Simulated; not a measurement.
**CoTe: parallel and opposed starts**

Does CoTe prefer parallel or opposed moments?

Main program and level: unnamed code; LDA with U = 4.55 eV on Co d; plane-wave spin-polarised DFT, collinear, default PAW files, self-consistent single point.

This is a report of a sequence of runs, with most program output left out.

The database entry behind the starting cell differs from later determinations by our own check (0.1 to 0.3 % short, probably kX units), so it need not match the best structure at ambient conditions.

## (1) The structure

The structure is hexagonal, space group P6_3/mmc (No. 194). The conventional cell has a = 3.886 Å, b = 3.886 Å, c = 5.360 Å, α = 90.00°, β = 90.00°, γ = 120.00°. Co has 6 Te at 2.61 Å and 2 Co at 2.68 Å nearest. Nearest to Te lie 6 Co at 2.61 Å. Farther neighbours and most contacts between anions are not listed.

## (2) Order 1, typed as ferro ++

The density is converged from the given moments; the state reached depends on that start.

All moments start parallel, the simplest order.

input.yaml reads:

```yaml
crystal:
  lattice:
    - [3.886, 0.0, 0.0]
    - [-1.943, 3.3653747191, 0.0]
    - [0.0, 0.0, 5.36]
  atoms:
    - { symbol: Co, position: [0.0, 0.0, 0.0], spin: 3.0 }
    - { symbol: Co, position: [0.0, 0.0, 0.5], spin: 3.0 }
    - { symbol: Te, position: [0.3333333333, 0.6666666667, 0.25] }
    - { symbol: Te, position: [0.6666666667, 0.3333333333, 0.75] }
magnetization:
  spin_polarized: true
kpoints:
  mp_grid: { grid: [10, 10, 6] }
hamiltonian:
  xc: lda
  hubbard: { sites: [{ species: Co, l: d, u_eff: 4.55 }] }
scf:
  occupations: { method: fermi_dirac, width: 0.05 }
checkpoint:
  write: ground.run
  compress: false
  write_wavefunctions: false
  write_every: 100000
```

The run is started by

```console
dft run input.yaml --threads 2 --pin off --max-ram 5120MiB --backend cpu --events-out ev --progress --plain --runs-dir out
```

It took 9.1 min on 2 threads of Arm Neoverse N1, shared host; peak memory 2.2 GiB.

Site moment by atom:

```csv
atom,site moment (μB)
Co1,1.41
Co2,1.41
Te3,-0.15
Te4,-0.15
```

The run ends ferromagnetic, with moments up to 1.41 μB.

## (3) Start 2: antiferro q=(0,1/2,0) +−−+

Wavevectors q are in fractions of the reciprocal vectors of the first cell as typed.

Now an order with opposed moments, at the same cutoff and smearing.

To compare like with like, the orbital state of the lowest run so far is carried over.

This order needs a doubled cell of 8 atoms.

input.yaml reads:

```yaml
crystal:
  lattice:
    - [3.886, 0.0, 0.0]
    - [-3.886, 6.7307494382, 0.0]
    - [0.0, 0.0, 5.36]
  atoms:
    - { symbol: Co, position: [0.0, 0.0, 0.0], spin: 3.0 }
    - { symbol: Co, position: [0.0, 0.5, 0.0], spin: -3.0 }
    - { symbol: Co, position: [0.0, 0.0, 0.5], spin: -3.0 }
    - { symbol: Co, position: [0.0, 0.5, 0.5], spin: 3.0 }
    - { symbol: Te, position: [0.3333333333, 0.3333333334, 0.25] }
    - { symbol: Te, position: [0.3333333333, 0.8333333333, 0.25] }
    - { symbol: Te, position: [0.6666666667, 0.1666666666, 0.75] }
    - { symbol: Te, position: [0.6666666667, 0.6666666666, 0.75] }
magnetization:
  spin_polarized: true
kpoints:
  mp_grid: { grid: [10, 5, 6] }
hamiltonian:
  xc: lda
  hubbard:
    occupation_matrices:
      a0_more:
        matrix:
          - [0.9524, 0.0, 0.0, 0.0, 0.0]
          - [0.0, 0.9391, 0.0, 0.0, -0.0305]
          - [0.0, 0.0, 0.9391, -0.0305, 0.0]
          - [0.0, 0.0, -0.0305, 0.9415, 0.0]
          - [0.0, -0.0305, 0.0, 0.0, 0.9415]
      a0_less:
        matrix:
          - [0.948, 0.0, 0.0, 0.0, 0.0]
          - [0.0, 0.4568, 0.0, 0.0, -0.3541]
          - [0.0, 0.0, 0.4568, -0.3541, 0.0]
          - [0.0, 0.0, -0.3541, 0.7118, 0.0]
          - [0.0, -0.3541, 0.0, 0.0, 0.7118]
      a1_more:
        matrix:
          - [0.9524, 0.0, 0.0, 0.0, 0.0]
          - [0.0, 0.9391, 0.0, 0.0, 0.0305]
          - [0.0, 0.0, 0.9391, 0.0305, 0.0]
          - [0.0, 0.0, 0.0305, 0.9415, 0.0]
          - [0.0, 0.0305, 0.0, 0.0, 0.9415]
      a1_less:
        matrix:
          - [0.948, 0.0, 0.0, 0.0, 0.0]
          - [0.0, 0.4568, 0.0, 0.0, 0.3541]
          - [0.0, 0.0, 0.4568, 0.3541, 0.0]
          - [0.0, 0.0, 0.3541, 0.7118, 0.0]
          - [0.0, 0.3541, 0.0, 0.0, 0.7118]
    sites:
      - { site: 0, l: d, u_eff: 4.55, starting_ns: [{ spin: up, occupation_matrix: a0_more }, { spin: down, occupation_matrix: a0_less }] }
      - { site: 1, l: d, u_eff: 4.55, starting_ns: [{ spin: up, occupation_matrix: a0_less }, { spin: down, occupation_matrix: a0_more }] }
      - { site: 2, l: d, u_eff: 4.55, starting_ns: [{ spin: up, occupation_matrix: a1_less }, { spin: down, occupation_matrix: a1_more }] }
      - { site: 3, l: d, u_eff: 4.55, starting_ns: [{ spin: up, occupation_matrix: a1_more }, { spin: down, occupation_matrix: a1_less }] }
scf:
  occupations: { method: fermi_dirac, width: 0.05 }
  lower_state_search: "off"
checkpoint:
  write: ground.run
  compress: false
  write_wavefunctions: false
  write_every: 100000
```

Wall time 89 s (2 threads); peak memory 1.4 GiB.

Site moment by atom:

```csv
atom,site moment (μB)
Co1,1.47
Co2,-1.47
Co3,-1.47
Co4,1.47
Te5,0.00
Te6,0.00
Te7,0.00
Te8,0.00
```

The run ends antiferromagnetic, with moments up to 1.47 μB, 21.2 meV an atom above the first run in free energy.

## (4) Order 3, typed as antiferro q=(0,1/2,0) +−+−

A self-consistent run from these starting moments shows which magnetic state they lead to.

The shells start from the occupation matrices of the lowest run so far, in the hope that the orders share one orbital state.

This order needs a doubled cell of 8 atoms.

Changes to input.yaml since step 3:

```diff
@@ -8,4 +8,4 @@
     - { symbol: Co, position: [0.0, 0.5, 0.0], spin: -3.0 }
-    - { symbol: Co, position: [0.0, 0.0, 0.5], spin: -3.0 }
-    - { symbol: Co, position: [0.0, 0.5, 0.5], spin: 3.0 }
+    - { symbol: Co, position: [0.0, 0.0, 0.5], spin: 3.0 }
+    - { symbol: Co, position: [0.0, 0.5, 0.5], spin: -3.0 }
     - { symbol: Te, position: [0.3333333333, 0.3333333334, 0.25] }
@@ -53,4 +53,4 @@
       - { site: 1, l: d, u_eff: 4.55, starting_ns: [{ spin: up, occupation_matrix: a0_less }, { spin: down, occupation_matrix: a0_more }] }
-      - { site: 2, l: d, u_eff: 4.55, starting_ns: [{ spin: up, occupation_matrix: a1_less }, { spin: down, occupation_matrix: a1_more }] }
-      - { site: 3, l: d, u_eff: 4.55, starting_ns: [{ spin: up, occupation_matrix: a1_more }, { spin: down, occupation_matrix: a1_less }] }
+      - { site: 2, l: d, u_eff: 4.55, starting_ns: [{ spin: up, occupation_matrix: a1_more }, { spin: down, occupation_matrix: a1_less }] }
+      - { site: 3, l: d, u_eff: 4.55, starting_ns: [{ spin: up, occupation_matrix: a1_less }, { spin: down, occupation_matrix: a1_more }] }
 scf:
```

Elapsed: 3.9 min, on 2 threads; peak memory 1.6 GiB; 7.7 min of CPU time.

Site moment by atom:

```csv
atom,site moment (μB)
Co1,1.47
Co2,-1.47
Co3,1.47
Co4,-1.47
Te5,0.01
Te6,-0.01
Te7,-0.01
Te8,0.01
```

The run ends antiferromagnetic, with moments up to 1.47 μB, 78.2 meV an atom above the first run in free energy.

## (5) Order 4, typed as antiferro +−

The shells start from the occupation matrices of the lowest run so far, in the hope that the orders share one orbital state.

input.yaml reads:

```yaml
crystal:
  lattice:
    - [3.886, 0.0, 0.0]
    - [-1.943, 3.3653747191, 0.0]
    - [0.0, 0.0, 5.36]
  atoms:
    - { symbol: Co, position: [0.0, 0.0, 0.0], spin: 3.0 }
    - { symbol: Co, position: [0.0, 0.0, 0.5], spin: -3.0 }
    - { symbol: Te, position: [0.3333333333, 0.6666666667, 0.25] }
    - { symbol: Te, position: [0.6666666667, 0.3333333333, 0.75] }
magnetization:
  spin_polarized: true
kpoints:
  mp_grid: { grid: [10, 10, 6] }
hamiltonian:
  xc: lda
  hubbard:
    occupation_matrices:
      a0_more:
        matrix:
          - [0.9524, 0.0, 0.0, 0.0, 0.0]
          - [0.0, 0.9391, 0.0, 0.0, -0.0305]
          - [0.0, 0.0, 0.9391, -0.0305, 0.0]
          - [0.0, 0.0, -0.0305, 0.9415, 0.0]
          - [0.0, -0.0305, 0.0, 0.0, 0.9415]
      a0_less:
        matrix:
          - [0.948, 0.0, 0.0, 0.0, 0.0]
          - [0.0, 0.4568, 0.0, 0.0, -0.3541]
          - [0.0, 0.0, 0.4568, -0.3541, 0.0]
          - [0.0, 0.0, -0.3541, 0.7118, 0.0]
          - [0.0, -0.3541, 0.0, 0.0, 0.7118]
      a1_more:
        matrix:
          - [0.9524, 0.0, 0.0, 0.0, 0.0]
          - [0.0, 0.9391, 0.0, 0.0, 0.0305]
          - [0.0, 0.0, 0.9391, 0.0305, 0.0]
          - [0.0, 0.0, 0.0305, 0.9415, 0.0]
          - [0.0, 0.0305, 0.0, 0.0, 0.9415]
      a1_less:
        matrix:
          - [0.948, 0.0, 0.0, 0.0, 0.0]
          - [0.0, 0.4568, 0.0, 0.0, 0.3541]
          - [0.0, 0.0, 0.4568, 0.3541, 0.0]
          - [0.0, 0.0, 0.3541, 0.7118, 0.0]
          - [0.0, 0.3541, 0.0, 0.0, 0.7118]
    sites:
      - { site: 0, l: d, u_eff: 4.55, starting_ns: [{ spin: up, occupation_matrix: a0_more }, { spin: down, occupation_matrix: a0_less }] }
      - { site: 1, l: d, u_eff: 4.55, starting_ns: [{ spin: up, occupation_matrix: a1_less }, { spin: down, occupation_matrix: a1_more }] }
scf:
  occupations: { method: fermi_dirac, width: 0.05 }
  lower_state_search: "off"
checkpoint:
  write: ground.run
  compress: false
  write_wavefunctions: false
  write_every: 100000
```

It took 31 s on 2 threads; peak memory 0.66 GiB.

The run ends antiferromagnetic, with moments up to 1.41 μB, 123 meV an atom above the first run in free energy.

## (6) Start 5: antiferro q=(0,1/2,1/2) +−+−

To compare like with like, the orbital state of the lowest run so far is carried over.

This order needs a doubled cell of 8 atoms.

Changes to input.yaml since step 5:

```diff
@@ -3,9 +3,13 @@
     - [3.886, 0.0, 0.0]
-    - [-1.943, 3.3653747191, 0.0]
-    - [0.0, 0.0, 5.36]
+    - [-3.886, 6.7307494382, 0.0]
+    - [-1.943, 3.3653747191, 5.36]
   atoms:
     - { symbol: Co, position: [0.0, 0.0, 0.0], spin: 3.0 }
-    - { symbol: Co, position: [0.0, 0.0, 0.5], spin: -3.0 }
-    - { symbol: Te, position: [0.3333333333, 0.6666666667, 0.25] }
-    - { symbol: Te, position: [0.6666666667, 0.3333333333, 0.75] }
+    - { symbol: Co, position: [0.0, 0.5, 0.0], spin: -3.0 }
+    - { symbol: Co, position: [0.0, 0.75, 0.5], spin: 3.0 }
+    - { symbol: Co, position: [0.0, 0.25, 0.5], spin: -3.0 }
+    - { symbol: Te, position: [0.3333333333, 0.2083333333, 0.25] }
+    - { symbol: Te, position: [0.3333333333, 0.7083333333, 0.25] }
+    - { symbol: Te, position: [0.6666666667, 0.7916666666, 0.75] }
+    - { symbol: Te, position: [0.6666666667, 0.2916666666, 0.75] }
 magnetization:
@@ -13,3 +17,3 @@
 kpoints:
-  mp_grid: { grid: [10, 10, 6] }
+  mp_grid: { grid: [9, 9, 9] }
 hamiltonian:
@@ -48,3 +52,5 @@
       - { site: 0, l: d, u_eff: 4.55, starting_ns: [{ spin: up, occupation_matrix: a0_more }, { spin: down, occupation_matrix: a0_less }] }
-      - { site: 1, l: d, u_eff: 4.55, starting_ns: [{ spin: up, occupation_matrix: a1_less }, { spin: down, occupation_matrix: a1_more }] }
+      - { site: 1, l: d, u_eff: 4.55, starting_ns: [{ spin: up, occupation_matrix: a0_less }, { spin: down, occupation_matrix: a0_more }] }
+      - { site: 2, l: d, u_eff: 4.55, starting_ns: [{ spin: up, occupation_matrix: a1_more }, { spin: down, occupation_matrix: a1_less }] }
+      - { site: 3, l: d, u_eff: 4.55, starting_ns: [{ spin: up, occupation_matrix: a1_less }, { spin: down, occupation_matrix: a1_more }] }
 scf:
```

Elapsed: 4.7 min, on 2 threads; peak memory 2.1 GiB; 9.4 min of CPU time.

The run ends antiferromagnetic, with moments up to 1.46 μB, 40.1 meV an atom above the first run in free energy.

## (7) Order 6, typed as antiferro q=(0,0,1/2) +−+−

To compare like with like, the orbital state of the lowest run so far is carried over.

The cell is doubled to 8 atoms to hold this order.

This run holds the same structure in another cell (b 7.772 → 3.886 Å, c 6.620 → 10.720 Å, α 54.1 → 90.0°, β 107.1 → 90.0°).

input.yaml, the sections that differ from step 6:

```yaml
crystal:
  lattice:
    - [3.886, 0.0, 0.0]
    - [-1.943, 3.3653747191, 0.0]
    - [0.0, 0.0, 10.72]
  atoms:
    - { symbol: Co, position: [0.0, 0.0, 0.0], spin: 3.0 }
    - { symbol: Co, position: [0.0, 0.0, 0.5], spin: -3.0 }
    - { symbol: Co, position: [0.0, 0.0, 0.25], spin: 3.0 }
    - { symbol: Co, position: [0.0, 0.0, 0.75], spin: -3.0 }
    - { symbol: Te, position: [0.3333333333, 0.6666666667, 0.125] }
    - { symbol: Te, position: [0.3333333333, 0.6666666667, 0.625] }
    - { symbol: Te, position: [0.6666666667, 0.3333333333, 0.375] }
    - { symbol: Te, position: [0.6666666667, 0.3333333333, 0.875] }
kpoints:
  mp_grid: { grid: [10, 10, 3] }
# magnetization, hamiltonian, scf, checkpoint: as in step 6
```

The job ended after 53 s (2 threads; peak memory 0.79 GiB).

The run ends antiferromagnetic, with moments up to 1.41 μB, 56.8 meV an atom above the first run in free energy.

## (8) Energies of the orders

Lowest of the starts tried; no proof of the ground state. Ranking, by row:

```csv
typed order,final state,order kept,energy over the lowest (meV an atom),energy (meV a magnetic atom),largest moment (μB),net moment (μB a cell),atoms
ferro ++,ferromagnetic,yes,0,0,1.409,2.312,4
"antiferro q=(0,1/2,0) +--+",antiferromagnetic,yes,21.19,42.37,1.469,0,8
"antiferro q=(0,1/2,1/2) +-+-",antiferromagnetic,yes,40.13,80.27,1.464,0,8
"antiferro q=(0,0,1/2) +-+-",antiferromagnetic,yes,56.76,113.5,1.415,0,8
"antiferro q=(0,1/2,0) +-+-",antiferromagnetic,yes,78.23,156.5,1.473,0,8
antiferro +-,antiferromagnetic,yes,122.5,245.1,1.406,0,4
```

## (9) What came out

```yaml
lowest_state_found: ferromagnetic (typed ferro ++)
largest_site_moment_in_that_state: 1.41 μB
net_moment_a_cell_in_that_state: 2.31 μB
next_state: antiferromagnetic, 42.4 meV a magnetic atom higher
```

In words: Of the runs that finished, the ferromagnetic state from the start «ferro ++» lies lowest, with moments up to 1.41 μB, 42 meV a magnetic atom below the next, an antiferromagnetic state. The moments on Co change by no more than 5 % between the orders, so they keep their size.

What this leaves open: The k meshes of the cells are not all equivalent, which blurs small differences. Only free energies at a smearing of 0.05 eV are compared; with states at the Fermi level the differences shift at zero width. Only 6 distinct end states were reached, which is no proof of the ground state: further patterns and wavevectors are not in the ranking. The cell is a database entry; whether it is the phase that this substance takes at low temperature was not checked, so the results belong to this structure alone. This state has no gap, for one spin at least. Whether the real crystal is a metal was not checked: correlation or a distortion that this level or cell lacks can open a gap in such compounds, and a U can create order in a metal.

[Logs and program files are shortened in this print: banners, set-up blocks, solver, clock and traceback lines can be left out without a mark of their own.]

[Logs are printed without paths, hosts, clocks, repeated set-up lines and the standing remarks that a program may print on its own settings, such as how far it seeks lower states.]

[Hosts, paths, dates, database ids (printed as entryN), source tags and the programs' standing remarks are cut or masked in the printed files.]

[Where a cell is said to come from a database of computed structures, the database is the Materials Project.]
